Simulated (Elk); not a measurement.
## MgO (Fm-3m): optical spectra by all-electron TDDFT kernels and BSE

Can a cheap TDDFT kernel stand in for the Bethe-Salpeter equation in MgO (Fm-3m)?

Main program and level: Elk 11.2.3 (patched build); PBE with a scissors shift, linear response and BSE, all-electron APW+lo.

## (1) Starting point

The structure is cubic, space group Fm-3m (No. 225). The conventional cell has a = 4.194 Å, b = 4.194 Å, c = 4.194 Å, α = 90.00°, β = 90.00°, γ = 90.00°. Nearest to Mg lie 6 O at 2.10 Å. O has 6 Mg at 2.10 Å nearest. Farther neighbours and most contacts between anions are not listed.

The cell and positions are those that the Materials Project relaxed with its own functionals (PBE, PBE+U or r2SCAN), kept fixed.

## (2) Ground state

elk.in

```
tasks
  0

xctype
  20

rgkmax
  8.5

gmaxvr
  18.0

lmaxapw
  10

lmaxo
  8

nxlo
  2

lorbcnd
  .true.

autolinengy
  .true.

tshift
  .false.

ngridk
  8 8 8

swidth
  0.0005

maxscl
  80

sppath
  './'

avec
  -0.0000000000 3.9627583152 3.9627583152
  3.9627583152 -0.0000000000 3.9627583152
  3.9627583152 3.9627583152 -0.0000000000

atoms
  2
  'Mg.in'
  1
  0.0000000000 0.0000000000 0.0000000000
  'O.in'
  1
  0.5000000000 0.5000000000 0.5000000000
```

Launch:

```
> OMP_NUM_THREADS=4 elk > log
```

Numbers of over 12 decimals in the logs are rounded to 6 here.

What it wrote:

```text
┌─────────────────────────┐
│ Elk code version 11.2.3 │
└─────────────────────────┘

All units are atomic (Hartree, Bohr, etc.)

┌─────────────────────────────────────────────────┐
│ Ground-state run starting from atomic densities │
└─────────────────────────────────────────────────┘

Lattice vectors :
  -0.000000000       3.962758315       3.962758315
   3.962758315      -0.000000000       3.962758315
   3.962758315       3.962758315      -0.000000000

Reciprocal lattice vectors :
 -0.7927792723      0.7927792723      0.7927792723
  0.7927792723     -0.7927792723      0.7927792723
  0.7927792723      0.7927792723     -0.7927792723

Unit cell volume      :    124.4579816
Brillouin zone volume :    1.993043839

Muffin-tin inner radius fraction :   0.1000000000E-01

Nuclei treated as point charges

Species : 1 (Mg)
 parameters loaded from : Mg.in
 name : magnesium
 nuclear charge    :   -12.00000000
 electronic charge :    12.00000000
 atomic mass :    44305.30466
 muffin-tin radius :    2.152017073
 number of radial points in muffin-tin :    793
 inner part over the whole radius :   0.9819066994E-02
 number on inner part of muffin-tin    :    551
 approximate nuclear radius :   0.5710277704E-04
 number of mesh points to nuclear radius :    241
 atomic positions (lattice), magnetic fields (Cartesian) :
  1 :   0.00000000  0.00000000  0.00000000    0.00000000  0.00000000  0.00000000

Species : 2 (O)
 parameters loaded from : O.in
 name : oxygen
 nuclear charge    :   -8.000000000
 electronic charge :    8.000000000
 atomic mass :    29165.12205
 muffin-tin radius :    1.760741242
 number of radial points in muffin-tin :    593
 inner part over the whole radius :   0.9780923011E-02
 number on inner part of muffin-tin    :    407
 approximate nuclear radius :   0.5115538663E-04
 number of mesh points to nuclear radius :    173
 atomic positions (lattice), magnetic fields (Cartesian) :
  1 :   0.50000000  0.50000000  0.50000000    0.00000000  0.00000000  0.00000000

Total number of atoms per unit cell :    2
Total muffin-tin volume :    64.61225700
 ratio of muffin-tin to unit cell volume :   0.5191491632

Spin treatment :
 spin-unpolarised

Number of Bravais lattice symmetries :   48
Number of crystal symmetries         :   48
Crystal has inversion symmetry
Real symmetric eigensolver will be used

k-point grid :      8     8     8
k-point offset :    0.000000000       0.000000000       0.000000000
k-point set is reduced with full crystal symmetry group
Total number of k-points :       29

Muffin-tin radius times maximum |G+k| :    8.500000000
 using average radius
Maximum |G+k| for APW functions       :    4.344761069
Maximum (1/2)|G+k|²                   :    9.438474373
Maximum |G| for potential and density :    18.00000000
Constant for pseudocharge density :   10
 order of it for each species :   17  17
[...]
│ Loop number : 1 │
└─────────────────┘

Energies :
 Fermi                       :    -0.28064261619933E-01
 sum of occupied eigenvalues :     -143.69792168726
 electron kinetic            :      277.43663971930
 core electron kinetic       :      193.39518949267
 Coulomb                     :     -527.88237796247
 Coulomb potential           :     -384.73094143114
 nuclear-nuclear             :     -73.363042404075
 electron-nuclear            :     -526.94596877467
 Hartree                     :      72.426633216277
 Madelung                    :     -335.51690724690
 xc potential                :     -36.403619975427
 exchange                    :     -24.683046186092
 correlation                 :    -0.727133
 electron entropic           :    -0.98356977278123E-12
 total energy                :     -275.85591703557

Difference between fixed linearisation and Fermi energies (dlefe) :  -0.6470182082E-01

Density of states at Fermi energy :   0.2000003133E-06
 (states/Hartree/unit cell)

Estimated indirect band gap :   0.2465606197
 from k-point 1 to k-point 1
Estimated direct band gap   :   0.2465606197
 at k-point 1

Charges :
 core                        :    4.000000000
 valence                     :    16.00000000
 interstitial                :    1.397538335
 muffin-tins (core leakage)
  species : 1 (Mg)
   atom 1                    :    10.47987169     ( -0.9771169918E-07)
  species : 2 (O)
   atom 1                    :    8.122589977     ( -0.2651740640E-06)
 total in muffin-tins        :    18.60246167
 total calculated charge     :    19.99984682
 total charge                :    20.00000000
 error                       :   0.1531753924E-03

[... loops left out ...]

┌──────────────────┐
│ Loop number : 15 │
└──────────────────┘

Energies :
 Fermi                       :     0.174091
 sum of occupied eigenvalues :     -141.22241393932
 electron kinetic            :      275.88990812846
 core electron kinetic       :      193.34153183756
 Coulomb                     :     -526.46224210553
 Coulomb potential           :     -384.69859891051
 nuclear-nuclear             :     -73.363042404075
 electron-nuclear            :     -524.07807860796
 Hartree                     :      70.978878906498
 Madelung                    :     -334.11294265028
 xc potential                :     -32.413723157270
 exchange                    :     -24.411982641591
 correlation                 :    -0.732743
 electron entropic           :    -0.98001540255729E-12
 total energy                :     -275.71705999058

Difference between fixed linearisation and Fermi energies (dlefe) :  -0.8222392998E-01

Density of states at Fermi energy :   0.2000020680E-06
 (states/Hartree/unit cell)

Estimated indirect band gap :   0.1786028405
 from k-point 1 to k-point 1
Estimated direct band gap   :   0.1786028405
 at k-point 1

Charges :
 core                        :    4.000000000
 valence                     :    16.00000000
 interstitial                :    1.646919781
 muffin-tins (core leakage)
  species : 1 (Mg)
   atom 1                    :    10.62660462     ( -0.9771169651E-07)
  species : 2 (O)
   atom 1                    :    7.726475595     ( -0.2644059607E-06)
 total in muffin-tins        :    18.35308022
 total calculated charge     :    19.99985703
 total charge                :    20.00000000
 error                       :   0.1429688516E-03

┌──────────────────────────────┐
│ Self-consistent loop stopped │
└──────────────────────────────┘

Wrote STATE.OUT
```

The job ended after 8.5 s (4 threads of Arm Neoverse V1, shared host; peak memory 0.11 GiB).

Gap 4.86 eV, least direct gap 4.86 eV on this mesh.

## (3) TB09 potential

The TB09 potential is fitted to give wider gaps than a GGA at the cost of a density functional; the difference of the two least direct gaps sets the scissors shift.

Changes to elk.in since step 2:

```diff
@@ -4,3 +4,3 @@
 xctype
-  20
+  100 208 12
 
@@ -18,9 +18,3 @@
 
-nxlo
-  2
-
 lorbcnd
-  .true.
-
-autolinengy
   .true.
@@ -37,3 +31,12 @@
 maxscl
-  80
+  35
+
+mixtype
+  3
+
+epspot
+  1.e-5
+
+epsengy
+  1.0
```

Launch:

```
> OMP_NUM_THREADS=4 elk > log
```

What it wrote:

```text
┌─────────────────────────┐
│ Elk code version 11.2.3 │
└─────────────────────────┘

All units are atomic (Hartree, Bohr, etc.)

┌─────────────────────────────────────────────────┐
│ Ground-state run starting from atomic densities │
└─────────────────────────────────────────────────┘

Lattice vectors :
  -0.000000000       3.962758315       3.962758315
   3.962758315      -0.000000000       3.962758315
   3.962758315       3.962758315      -0.000000000

Reciprocal lattice vectors :
 -0.7927792723      0.7927792723      0.7927792723
[...]
valence                     :    16.00000000
 interstitial                :    1.529423098
 muffin-tins (core leakage)
  species : 1 (Mg)
   atom 1                    :    10.51587040     ( -0.9771169873E-07)
  species : 2 (O)
   atom 1                    :    7.954706503     ( -0.2671435850E-06)
 total in muffin-tins        :    18.47057690
 total calculated charge     :    19.99982954
 total charge                :    20.00000000
 error                       :   0.1704609481E-03

Tran-Blaha '09 constant c :    1.433152205

┌──────────────────────────────┐
│ Self-consistent loop stopped │
└──────────────────────────────┘

Wrote STATE.OUT
[key lines of the parts left out:]
total energy                :     -250.22596829700
```

Wall time 31 s (4 threads); peak memory 0.12 GiB.

Gap 7.20 eV, least direct gap 7.20 eV on this mesh. The potential's own target was not met, but the gap had settled. The shift taken is 2.339 eV.

## (4) Shifted mesh for spectra

Spectra converge faster on a mesh shifted off the symmetry points, so the states are solved again there.

Changes to elk.in since step 3:

```diff
@@ -4,3 +4,3 @@
 xctype
-  100 208 12
+  20
 
@@ -18,3 +18,9 @@
 
+nxlo
+  2
+
 lorbcnd
+  .true.
+
+autolinengy
   .true.
@@ -25,3 +31,3 @@
 ngridk
-  8 8 8
+  4 4 4
 
@@ -31,12 +37,9 @@
 maxscl
-  35
+  80
 
-mixtype
-  3
+vkloff
+  0.05 0.15 0.25
 
-epspot
-  1.e-5
-
-epsengy
-  1.0
+nempty
+  10
```

Launch:

```
> OMP_NUM_THREADS=4 elk > log
```

What it wrote:

```text
┌─────────────────────────┐
│ Elk code version 11.2.3 │
└─────────────────────────┘

All units are atomic (Hartree, Bohr, etc.)

┌─────────────────────────────────────────────────┐
│ Ground-state run starting from atomic densities │
└─────────────────────────────────────────────────┘

Lattice vectors :
  -0.000000000       3.962758315       3.962758315
   3.962758315      -0.000000000       3.962758315
   3.962758315       3.962758315      -0.000000000

Reciprocal lattice vectors :
 -0.7927792723      0.7927792723      0.7927792723
[...]
Charges :
 core                        :    4.000000000
 valence                     :    16.00000000
 interstitial                :    1.646134823
 muffin-tins (core leakage)
  species : 1 (Mg)
   atom 1                    :    10.62623542     ( -0.9771169873E-07)
  species : 2 (O)
   atom 1                    :    7.727629755     ( -0.2644035875E-06)
 total in muffin-tins        :    18.35386518
 total calculated charge     :    19.99987030
 total charge                :    20.00000000
 error                       :   0.1297022717E-03

┌──────────────────────────────┐
│ Self-consistent loop stopped │
└──────────────────────────────┘

Wrote STATE.OUT
[key lines of the parts left out:]
total energy                :     -275.71680799948
```

The job ended after 15 s (4 threads; peak memory 0.11 GiB; 53 s of CPU time).

Gap 5.09 eV, least direct gap 5.09 eV on this mesh.

## (5) Independent particles

The simplest spectrum: a sum over transitions, no local fields.

Changes to elk.in since step 4:

```diff
@@ -1,3 +1,4 @@
 tasks
-  0
+  120
+  121
 
@@ -33,8 +34,2 @@
 
-swidth
-  0.0005
-
-maxscl
-  80
-
 vkloff
@@ -44,2 +39,20 @@
   10
+
+swidth
+  0.00551
+
+scissor
+  0.08595
+
+gmaxrf
+  2.5
+
+wplot
+  323 100 0
+  0.0 0.5953
+
+optcomp
+  1 1
+  2 2
+  3 3
```

Launch:

```
> OMP_NUM_THREADS=4 elk > log
```

What it wrote:

```text
┌─────────────────────────────────┐
│ Elk code version 11.2.3 started │
└─────────────────────────────────┘

Info(readinput): the functional depends on the density's gradient
 muffin-tin radial points multiplied by    2.00000
 (not where nrmtscf is given)

┌────────────────────┐
│ Current task : 120 │
└────────────────────┘
Info(checkmt): changed muffin-tin radius of species 1 (Mg) from   2.2000 to   2.1520
Info(checkmt): changed muffin-tin radius of species 2 (O) from   1.8000 to   1.7607

Info(genpmat): 1 of 64 k-points
Info(genpmat): 2 of 64 k-points
[... further progress lines ...]

Info(writepmat):
 momentum matrix elements written to file PMAT.OUT

┌────────────────────┐
│ Current task : 121 │
└────────────────────┘
Info(dielectric): 1 of 64 k-points
Info(dielectric): 2 of 64 k-points
[... further progress lines ...]

Info(dielectric):
 dielectric tensor written to EPSILON_ij.OUT
 optical conductivity written to SIGMA_ij.OUT
 for components
  i = 1, j = 1
  i = 2, j = 2
  i = 3, j = 3

┌──────────────────┐
│ Elk code stopped │
└──────────────────┘
```

It took 1 s on 4 threads; peak memory 0.08 GiB.

ε(0) = 2.92, tallest peak 7.21 at 13.29 eV.

## (6) RPA with local fields

Local fields come in through the Hartree kernel.

Changes to elk.in since step 5:

```diff
@@ -1,4 +1,3 @@
 tasks
-  120
-  121
+  320
 
@@ -47,3 +46,3 @@
 gmaxrf
-  2.5
+  1.5
 
@@ -57,2 +56,5 @@
   3 3
+
+fxctype
+  1
```

Launch:

```
> OMP_NUM_THREADS=4 elk > log
```

What it wrote:

```text
┌─────────────────────────────────┐
│ Elk code version 11.2.3 started │
└─────────────────────────────────┘

Info(readinput): the functional depends on the density's gradient
 muffin-tin radial points multiplied by    2.00000
 (not where nrmtscf is given)

┌────────────────────┐
│ Current task : 320 │
└────────────────────┘
Info(checkmt): changed muffin-tin radius of species 1 (Mg) from   2.2000 to   2.1520
Info(checkmt): changed muffin-tin radius of species 2 (O) from   1.8000 to   1.7607
Info(tddftlr): 1 of 64 k-points
Info(tddftlr): 2 of 64 k-points
[... further progress lines ...]

Info(tddftlr):
 Dielectric tensor written to EPSILON_TDDFT_ij.OUT
 Inverse written to EPSINV_TDDFT_ij.OUT
 Macroscopic part written to EPSM_TDDFT_ij.OUT
 for components
  i = 1, j = 1
  i = 2, j = 2
  i = 3, j = 3

 Faraday angle parameters Δδ and Δβ written to FARADAY.OUT
 MOKE Kerr angle written to KERR_TDDFT.OUT
 Magnetic linear dichroism (MLD) spectrum written to MLD.OUT

 Note that the q-vector is zero and therefore the head of the
 tensor is a 3 × 3 matrix and the wings are 3 × ngrf matrices

┌──────────────────┐
│ Elk code stopped │
└──────────────────┘
```

Elapsed: 2.1 s, on 4 threads; peak memory 0.08 GiB; 7.3 s of CPU time.

ε(0) = 2.83, tallest peak 6.63 at 13.29 eV.

## (7) Bootstrap kernel

The bootstrap kernel is long-ranged and tied to the screening, and can bind an exciton.

Changes to elk.in since step 6:

```diff
@@ -58,3 +58,3 @@
 fxctype
-  1
+  210
```

Launch:

```
> OMP_NUM_THREADS=4 elk > log
```

What it wrote:

```text
┌─────────────────────────────────┐
│ Elk code version 11.2.3 started │
└─────────────────────────────────┘

Info(readinput): the functional depends on the density's gradient
 muffin-tin radial points multiplied by    2.00000
 (not where nrmtscf is given)

┌────────────────────┐
│ Current task : 320 │
└────────────────────┘
Info(checkmt): changed muffin-tin radius of species 1 (Mg) from   2.2000 to   2.1520
Info(checkmt): changed muffin-tin radius of species 2 (O) from   1.8000 to   1.7607
Info(tddftlr): 1 of 64 k-points
Info(tddftlr): 2 of 64 k-points
[... further progress lines ...]
Info(tddftlr): done 10 bootstrap iterations
 head of matrix v⁻¹⸍² f_xc v⁻¹⸍² :   0.2685589922
  multiplied by -4π gives α :   -3.374811828

Info(tddftlr):
 Dielectric tensor written to EPSILON_TDDFT_ij.OUT
 Inverse written to EPSINV_TDDFT_ij.OUT
 Macroscopic part written to EPSM_TDDFT_ij.OUT
 for components
  i = 1, j = 1
  i = 2, j = 2
  i = 3, j = 3

 Faraday angle parameters Δδ and Δβ written to FARADAY.OUT
 MOKE Kerr angle written to KERR_TDDFT.OUT
 Magnetic linear dichroism (MLD) spectrum written to MLD.OUT

 Note that the q-vector is zero and therefore the head of the
 tensor is a 3 × 3 matrix and the wings are 3 × ngrf matrices

┌──────────────────┐
│ Elk code stopped │
└──────────────────┘
```

The job ended after 2.2 s (4 threads; peak memory 0.08 GiB; 7.4 s of CPU time).

ε(0) = 3.47, tallest peak 8.42 at 9.33 eV.

## (8) Adiabatic LDA kernel

A local kernel lacks the 1/q² term that binds excitons in a solid.

Changes to elk.in since step 7:

```diff
@@ -58,3 +58,3 @@
 fxctype
-  210
+  3
```

Launch:

```
> OMP_NUM_THREADS=4 elk > log
```

What it wrote:

```text
┌─────────────────────────────────┐
│ Elk code version 11.2.3 started │
└─────────────────────────────────┘

Info(readinput): the functional depends on the density's gradient
 muffin-tin radial points multiplied by    2.00000
 (not where nrmtscf is given)

┌────────────────────┐
│ Current task : 320 │
└────────────────────┘
Info(checkmt): changed muffin-tin radius of species 1 (Mg) from   2.2000 to   2.1520
Info(checkmt): changed muffin-tin radius of species 2 (O) from   1.8000 to   1.7607
Info(tddftlr): 1 of 64 k-points
Info(tddftlr): 2 of 64 k-points
[... further progress lines ...]

Info(tddftlr):
 Dielectric tensor written to EPSILON_TDDFT_ij.OUT
 Inverse written to EPSINV_TDDFT_ij.OUT
 Macroscopic part written to EPSM_TDDFT_ij.OUT
 for components
  i = 1, j = 1
  i = 2, j = 2
  i = 3, j = 3

 Faraday angle parameters Δδ and Δβ written to FARADAY.OUT
 MOKE Kerr angle written to KERR_TDDFT.OUT
 Magnetic linear dichroism (MLD) spectrum written to MLD.OUT

 Note that the q-vector is zero and therefore the head of the
 tensor is a 3 × 3 matrix and the wings are 3 × ngrf matrices

┌──────────────────┐
│ Elk code stopped │
└──────────────────┘
```

It took 2.6 s on 4 threads; peak memory 0.08 GiB; 7.8 s of CPU time.

ε(0) = 2.86, tallest peak 6.82 at 13.29 eV.

## (9) Inverse dielectric matrix

The static inverse dielectric matrix screens the electron-hole attraction in the next steps.

Changes to elk.in since step 8:

```diff
@@ -1,3 +1,3 @@
 tasks
-  320
+  180
 
@@ -46,3 +46,3 @@
 gmaxrf
-  1.5
+  2.5
 
@@ -56,5 +56,2 @@
   3 3
-
-fxctype
-  3
```

Launch:

```
> OMP_NUM_THREADS=4 elk > log
```

What it wrote:

```text
┌─────────────────────────────────┐
│ Elk code version 11.2.3 started │
└─────────────────────────────────┘

Info(readinput): the functional depends on the density's gradient
 muffin-tin radial points multiplied by    2.00000
 (not where nrmtscf is given)

┌────────────────────┐
│ Current task : 180 │
└────────────────────┘
Info(checkmt): changed muffin-tin radius of species 1 (Mg) from   2.2000 to   2.1520
Info(checkmt): changed muffin-tin radius of species 2 (O) from   1.8000 to   1.7607

Info(epsinv): 1 of 8 q-points
Info(epsinv): 2 of 8 q-points
[... further progress lines ...]

Info(writeepsinv):
 inverse RPA dielectric function, ϵ⁻¹(G,G',q,w), written to EPSINV.OUT

┌──────────────────┐
│ Elk code stopped │
└──────────────────┘
```

It took 18 s on 4 threads; peak memory 0.08 GiB; 68 s of CPU time.

[end of part 1 of 2]

[Paths, hosts, dates, memory and timing lines, banners, echoed tables and standing remarks are left out of the program output.]

[Logs are printed without paths, hosts, clocks, repeated set-up lines and the standing remarks that a program may print on its own settings, such as how far it seeks lower states.]

[Runs of the session that timed out or met a known fault of the program may be left out.]

[Hosts, paths, dates, database ids (printed as entryN), source tags and the programs' standing remarks are cut or masked in the printed files.]
